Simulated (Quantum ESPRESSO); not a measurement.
# P (Cmce): functionals and potentials for phonons

Wanted: the same phonon run on P (Cmce) at several levels.

Method: DFT LDA, scalar-relativistic, plane waves, PseudoDojo norm-conserving pseudopotentials, in Quantum ESPRESSO 7.5.

Experimental background.

For P, orthorhombic black phosphorus (A17) (bulk, earlier literature), “Surface Structure Determination of Black Phosphorus Using Photoelectron Diffraction” (2015, arxiv:1511.02668) quotes earlier work: lattice constant a (bulk a) 3.313 Å [literature value (Cartz et al.) used as starting model]; lattice constant b (bulk b (stacking direction)) 10.473 Å [literature value (Cartz et al.) used as starting model]; lattice constant c (bulk c) 4.374 Å [literature value (Cartz et al.) used as starting model].

“Revisiting the Growth of Black Phosphorus in Sn-I Assisted Reactions” (2019, pmc:6362402) reports for P, orthorhombic black phosphorus, by Raman spectroscopy, 532 nm laser (bulk crystal grown by vapour transport with SnI4/Sn mineralizer): Raman mode (A_g^1) about 361 cm⁻¹; Raman mode (A_g^2) about 466 cm⁻¹.

## (1) Set-up

It takes space group Cmce (No. 64, orthorhombic). The conventional cell has a = 3.316 Å, b = 10.484 Å, c = 4.379 Å, α = 90.00°, β = 90.00°, γ = 90.00°. P has 3 P at 2.22 to 2.24 Å nearest.

## (2) A first look

Before anything dear is run, a loose run with smearing shows whether this is a metal and how far the cell is from rest.

Input file probe.in:

```
 &control
    calculation='scf',
    prefix='x',
    outdir='./tmp',
    pseudo_dir='./pseudo',
    tprnfor=.true.,
    tstress=.true.,
    verbosity='high',
 /
 &system
    ibrav=0,
    nat=4,
    ntyp=1,
    ecutwfc=48.0,
    occupations='smearing',
    smearing='gaussian',
    degauss=0.01,
 /
 &electrons
    conv_thr=1.0d-07,
    mixing_beta=0.7,
    electron_maxstep=100,
 /
ATOMIC_SPECIES
 P      30.9738  P.upf
CELL_PARAMETERS angstrom
     1.658200000   -5.242000000    0.000000000
     1.658200000    5.242000000    0.000000000
     0.000000000    0.000000000    4.379300000
ATOMIC_POSITIONS crystal
 P      0.898380000   0.101620000   0.080680000
 P      0.601620000   0.398380000   0.580680000
 P      0.101620000   0.898380000   0.919320000
 P      0.398380000   0.601620000   0.419320000
K_POINTS automatic
 6 6 4 0 0 0
```

On the command line:

```sh
$ OMP_NUM_THREADS=1 mpirun -n 4 pw.x -nk 4 -in probe.in > probe.out
```

Output:

```text
[banners, grids, parts of the stress and lines that vanish by symmetry left out]
Program PWSCF v.7.5
     Message from routine setup:
     using ibrav=0 with symmetry is DISCOURAGED, use correct ibrav instead
[...]
kinetic-energy cutoff     =      48.0000  Ry
     charge density cutoff     =     192.0000  Ry
     scf convergence threshold =      1.0E-07
[...]
Exchange-correlation= SLA  PW   NOGX NOGC
                           (   1   4   0   0   0   0   0)
[...]
8 Sym. Ops., with inversion, found ( 4 have fractional translation)
[...]
(     0          1          0      )
                  (     0          0          1      )
[...]
(  0.0000000  1.0000000  0.0000000 )
                  (  0.0000000  0.0000000  1.0000000 )
[...]
(     0         -1          0      )       (  0.5000000 )
[...]
(     0          0          1      )
[...]
( -0.0000000  1.0000000  0.0000000 )
                  (  0.0000000  0.0000000  1.0000000 )
[...]
number of k points=    39  Gaussian smearing, width (Ry)=  0.0100
[...]
End of self-consistent calculation
[...]
the Fermi energy is     7.3550 ev
!    total energy              =     -55.63207705 Ry
[...]
convergence has been achieved in   7 iterations
[...]
atom    1 type  1   force =     0.00000000   -0.00035651    0.00081515
     atom    2 type  1   force =     0.00000000    0.00035651    0.00081515
     atom    3 type  1   force =     0.00000000    0.00035651   -0.00081515
     atom    4 type  1   force =    -0.00000000   -0.00035651   -0.00081515
[...]
Total force =     0.001779     Total SCF correction =     0.000099
[...]
total   stress  (Ry/bohr**3)                   (kbar)     P=      -25.13
[...]
XML data file, charge density, pseudopotentials, collected wavefunctions

   JOB DONE.
```

Elapsed: 8.4 s, on 4 MPI ranks of Arm Neoverse V2, shared host; 33 s of CPU time.

Numbers from this step:

* volume per atom: 19.03 Å³
* pressure: -2.513 GPa
* gap on the k-mesh: 0.1121 eV

A gap of 0.11 eV on this mesh is too small to trust, so smearing is kept; the start stands at -2.5 GPa.

## (3) Relaxing the cell and atoms

The relaxation runs at a cutoff a fifth above that of the response, since stress converges more slowly with the basis than frequencies do. Forces and stress are brought to rest with tight thresholds.

Input file relax.in:

```
 &control
    calculation='vc-relax',
    prefix='x',
    outdir='./tmp',
    pseudo_dir='./pseudo',
    tprnfor=.true.,
    tstress=.true.,
    forc_conv_thr=2.0d-05,
    etot_conv_thr=1.0d-07,
    nstep=40,
 /
 &system
    ibrav=0,
    nat=4,
    ntyp=1,
    ecutwfc=58,
    occupations='smearing',
    smearing='gaussian',
    degauss=0.002,
 /
 &electrons
    conv_thr=1.0d-11,
    mixing_beta=0.7,
    electron_maxstep=100,
 /
 &ions
 /
 &cell
    press_conv_thr=0.2,
 /
ATOMIC_SPECIES
 P      30.9738  P.upf
CELL_PARAMETERS angstrom
     1.658200000   -5.242000000    0.000000000
     1.658200000    5.242000000    0.000000000
     0.000000000    0.000000000    4.379300000
ATOMIC_POSITIONS crystal
 P      0.898380000   0.101620000   0.080680000
 P      0.601620000   0.398380000   0.580680000
 P      0.101620000   0.898380000   0.919320000
 P      0.398380000   0.601620000   0.419320000
K_POINTS automatic
 10 10 8 0 0 0
```

On the command line:

```sh
$ OMP_NUM_THREADS=1 mpirun -n 4 pw.x -nk 4 -in relax.in > relax.out
```

Output:

```text
[banners, grids, parts of the stress and lines that vanish by symmetry left out]
[banner, memory and clock lines left out]
Program PWSCF v.7.5

[...]
kinetic-energy cutoff     =      58.0000  Ry
     charge density cutoff     =     232.0000  Ry
     scf convergence threshold =      1.0E-11
[...]
energy convergence thresh.=      1.0E-07
     force convergence thresh. =      2.0E-05
     press convergence thresh. =      2.0E-01
     Exchange-correlation= SLA  PW   NOGX NOGC
                           (   1   4   0   0   0   0   0)
[...]
8 Sym. Ops., with inversion, found ( 4 have fractional translation)
[...]
number of k points=   155  Gaussian smearing, width (Ry)=  0.0020
[...]
End of self-consistent calculation
[...]
the Fermi energy is     7.4948 ev
!    total energy              =     -55.63285901 Ry
[...]
convergence has been achieved in  10 iterations
[...]
atom    1 type  1   force =    -0.00000000   -0.00004478    0.00144687
     atom    2 type  1   force =     0.00000000    0.00004478    0.00144687
     atom    3 type  1   force =    -0.00000000    0.00004478   -0.00144687
     atom    4 type  1   force =     0.00000000   -0.00004478   -0.00144687
     Total force =     0.002895     Total SCF correction =     0.000004
[...]
total   stress  (Ry/bohr**3)                   (kbar)     P=      -26.02
[...]
number of bfgs steps    =   0
[...]
CELL_PARAMETERS (angstrom)
[...]
ATOMIC_POSITIONS (crystal)
P                0.8983822602        0.1016177398        0.0808548337
P                0.6016177398        0.3983822602        0.5808548337
P                0.1016177398        0.8983822602        0.9191451663
P                0.3983822602        0.6016177398        0.4191451663
[...]
New effective cutoffs (rho, wfc):  234.56   58.68
[...]
End of self-consistent calculation
[...]
the Fermi energy is     7.6555 ev
!    total energy              =     -55.63388904 Ry
[...]
convergence has been achieved in   7 iterations
[...]
atom    1 type  1   force =     0.00000000    0.00253591   -0.00228267
     atom    2 type  1   force =     0.00000000   -0.00253591   -0.00228267
     atom    3 type  1   force =    -0.00000000   -0.00253591    0.00228267
     atom    4 type  1   force =     0.00000000    0.00253591    0.00228267
     Total force =     0.006824     Total SCF correction =     0.000003
[...]
total   stress  (Ry/bohr**3)                   (kbar)     P=      -15.09
[...]
number of bfgs steps    =   1
[...]
CELL_PARAMETERS (angstrom)
[...]
ATOMIC_POSITIONS (crystal)
[...]
New effective cutoffs (rho, wfc):  238.59   59.73
[...]
c_bands:  2 eigenvalues not converged
[...]
c_bands:  2 eigenvalues not converged
[...]
End of self-consistent calculation
[...]
the Fermi energy is     7.8508 ev
!    total energy              =     -55.63461471 Ry
[...]
convergence has been achieved in   8 iterations
[...]
atom    1 type  1   force =    -0.00000000    0.00516079   -0.00556986
     atom    2 type  1   force =     0.00000000   -0.00516079   -0.00556986
     atom    3 type  1   force =     0.00000000   -0.00516079    0.00556986
     atom    4 type  1   force =    -0.00000000    0.00516079    0.00556986
     Total force =     0.015186     Total SCF correction =     0.000007
[...]
number of bfgs steps    =  12
[...]
the Fermi energy is     8.5642 ev
!    total energy              =     -55.63672770 Ry
[...]
convergence has been achieved in   7 iterations
[...]
Total force =     0.001079     Total SCF correction =     0.000000
[...]
total   stress  (Ry/bohr**3)                   (kbar)     P=        0.60
[...]
number of bfgs steps    =  13
[...]
the Fermi energy is     8.5642 ev
!    total energy              =     -55.63673122 Ry
[...]
convergence has been achieved in   6 iterations
[...]
Total force =     0.000665     Total SCF correction =     0.000003
[...]
total   stress  (Ry/bohr**3)                   (kbar)     P=        0.43
[...]
number of bfgs steps    =  14
[...]
New effective cutoffs (rho, wfc):  261.48   65.44
[...]
the Fermi energy is     8.5624 ev
!    total energy              =     -55.63673194 Ry
[...]
convergence has been achieved in   6 iterations
[...]
Total force =     0.000231     Total SCF correction =     0.000001
[...]
total   stress  (Ry/bohr**3)                   (kbar)     P=        0.16
[...]
number of bfgs steps    =  15
[...]
CELL_PARAMETERS (angstrom)
[...]
ATOMIC_POSITIONS (crystal)
[...]
New effective cutoffs (rho, wfc):  261.49   65.44
[...]
End of self-consistent calculation
[...]
the Fermi energy is     8.5619 ev
!    total energy              =     -55.63673202 Ry
[...]
convergence has been achieved in   6 iterations
[...]
atom    1 type  1   force =    -0.00000000    0.00001897   -0.00001919
     atom    2 type  1   force =     0.00000000   -0.00001897   -0.00001919
     atom    3 type  1   force =    -0.00000000   -0.00001897    0.00001919
     atom    4 type  1   force =    -0.00000000    0.00001897    0.00001919
     Total force =     0.000054     Total SCF correction =     0.000001
[...]
total   stress  (Ry/bohr**3)                   (kbar)     P=        0.04
[...]
bfgs converged in  17 scf cycles and  16 bfgs steps
[...]
End of BFGS Geometry Optimization
     Final enthalpy           =     -55.6367320169 Ry
     File ./tmp/x.bfgs deleted, as requested
[...]
CELL_PARAMETERS (angstrom)
[...]
ATOMIC_POSITIONS (crystal)
[...]
P                0.1064706827        0.8935293173        0.9290456397
P                0.3935293173        0.6064706827        0.4290456397
[...]
Final scf calculation at the relaxed structure.
[...]
kinetic-energy cutoff     =      58.0000  Ry
     charge density cutoff     =     232.0000  Ry
     scf convergence threshold =      4.9E-13
[...]
press convergence thresh. =      2.0E-01
     Exchange-correlation= SLA  PW   NOGX NOGC
                           (   1   4   0   0   0   0   0)
[...]
8 Sym. Ops., with inversion, found ( 4 have fractional translation)
[...]
number of k points=   155  Gaussian smearing, width (Ry)=  0.0020
[...]
c_bands:  1 eigenvalues not converged
     c_bands:  3 eigenvalues not converged
[...]
c_bands:  2 eigenvalues not converged
     c_bands:  1 eigenvalues not converged
[...]
End of self-consistent calculation
[...]
the Fermi energy is     8.5619 ev
!    total energy              =     -55.63672071 Ry
[...]
convergence has been achieved in  11 iterations
[...]
atom    1 type  1   force =    -0.00000000    0.00001957   -0.00002080
     atom    2 type  1   force =     0.00000000   -0.00001957   -0.00002080
     atom    3 type  1   force =    -0.00000000   -0.00001957    0.00002080
     atom    4 type  1   force =    -0.00000000    0.00001957    0.00002080
     Total force =     0.000057     Total SCF correction =     0.000001
[...]
total   stress  (Ry/bohr**3)                   (kbar)     P=        0.04
[...]
XML data file, charge density, pseudopotentials, collected wavefunctions
```

Wall time 14 min (4 MPI ranks).

Relaxation path:

```
step  energy less that of the first step (eV)  largest force (eV/Å)  pressure (GPa)  volume (Å³)
   1                                   0.0000                0.0372           -2.60        76.13
   2                                  -0.0140                0.0877           -1.51        75.13
   3                                  -0.0239                0.1952           -0.02        73.62
   4                                  -0.0275                0.1751            0.20        73.12
   5                                  -0.0327                0.1164            0.24        72.51
   6                                  -0.0384                0.0438            0.13        71.73
   7                                  -0.0442                0.0618           -0.04        70.70
   8                                  -0.0485                0.1049           -0.03        69.49
   9                                  -0.0508                0.0812           -0.06        69.21
  10                                  -0.0524                0.0200           -0.06        69.23
  11                                  -0.0525                0.0117           -0.01        69.24
  12                                  -0.0525                0.0134            0.03        69.23
  13                                  -0.0526                0.0147            0.05        69.23
  14                                  -0.0526                0.0139            0.06        69.22
  15                                  -0.0527                0.0086            0.04        69.22
  16                                  -0.0527                0.0030            0.02        69.22
  17                                  -0.0527                0.0007            0.00        69.22
  18                                  -0.0525                0.0007            0.00        69.22
```

```
conventional cell, symmetrised  before   after  change
                         a (Å)   3.316   3.306  -0.3 %
                         b (Å)  10.484  10.160  -3.1 %
                         c (Å)   4.379   4.121  -5.9 %
              volume (Å³/atom)   19.03   17.30  -9.1 %
```

The atoms that moved most (Å, as changes of fractional coordinates times the final cell):

```
atom     dx      dy      dz  length
  P1  0.000   0.049  -0.040   0.064
  P3  0.000  -0.049   0.040   0.064
  P2  0.000  -0.049  -0.040   0.064
  P4  0.000   0.049   0.040   0.064
```

The last row of the table of steps is pw.x's closing run on a basis chosen anew for the final cell, so its energy can jump.

Read from the output:

- volume per atom: 17.30 Å³
- pressure: 0.004333 GPa

The volume changes by -9.1 % from the cell with which this run began.

## (4) Self-consistent run for the response

The response is built on this ground state, so it is converged far tighter than an energy would need. Smearing stays on, as the first look found no gap above 0.3 eV.

Input file scf.in:

```
 &control
    calculation='scf',
    prefix='x',
    outdir='./tmp',
    pseudo_dir='./pseudo',
    tprnfor=.true.,
    tstress=.true.,
 /
 &system
    ibrav=0,
    nat=4,
    ntyp=1,
    ecutwfc=48.0,
    occupations='smearing',
    smearing='gaussian',
    degauss=0.002,
 /
 &electrons
    conv_thr=1.0d-12,
    mixing_beta=0.7,
    electron_maxstep=100,
 /
ATOMIC_SPECIES
 P      30.9738  P.upf
CELL_PARAMETERS angstrom
     1.653076317   -5.080037831    0.000000000
     1.653076317    5.080037831    0.000000000
     0.000000000    0.000000000    4.121099815
ATOMIC_POSITIONS crystal
 P      0.893529317   0.106470683   0.070954360
 P      0.606470683   0.393529317   0.570954360
 P      0.106470683   0.893529317   0.929045640
 P      0.393529317   0.606470683   0.429045640
K_POINTS automatic
 10 10 8 0 0 0
```

On the command line:

```sh
$ OMP_NUM_THREADS=1 mpirun -n 4 pw.x -nk 4 -in scf.in > scf.out
```

Output:

```text
[banners, grids, parts of the stress and lines that vanish by symmetry left out]
[banner, memory and clock lines left out]
Program PWSCF v.7.5

[...]
kinetic-energy cutoff     =      48.0000  Ry
     charge density cutoff     =     192.0000  Ry
     scf convergence threshold =      1.0E-12
[...]
Exchange-correlation= SLA  PW   NOGX NOGC
                           (   1   4   0   0   0   0   0)
[...]
8 Sym. Ops., with inversion, found ( 4 have fractional translation)
[...]
number of k points=   155  Gaussian smearing, width (Ry)=  0.0020
[...]
End of self-consistent calculation
[...]
the Fermi energy is     8.5620 ev
!    total energy              =     -55.63670003 Ry
[...]
convergence has been achieved in  11 iterations
[...]
atom    1 type  1   force =     0.00000000    0.00002316   -0.00002446
     atom    2 type  1   force =    -0.00000000   -0.00002316   -0.00002446
     atom    3 type  1   force =    -0.00000000   -0.00002316    0.00002446
     atom    4 type  1   force =     0.00000000    0.00002316    0.00002446
     Total force =     0.000067     Total SCF correction =     0.000000
[...]
total   stress  (Ry/bohr**3)                   (kbar)     P=        0.07
[...]
XML data file, charge density, pseudopotentials, collected wavefunctions
```

It took 39 s on 4 MPI ranks.

Numbers from this step:

```yaml
pressure: 0.007333 GPa
```

The cell stands at 0.0073 GPa, close enough for phonons.

[end of part 1 of 4]

[Host names and launcher messages were left out of these logs when they were recorded.]

[Logs are printed without paths, hosts, clocks, repeated set-up lines and the standing remarks that a program may print on its own settings, such as how far it seeks lower states.]

[Hosts, paths, dates, database ids (printed as entryN), source tags and the programs' standing remarks are cut or masked in the printed files.]
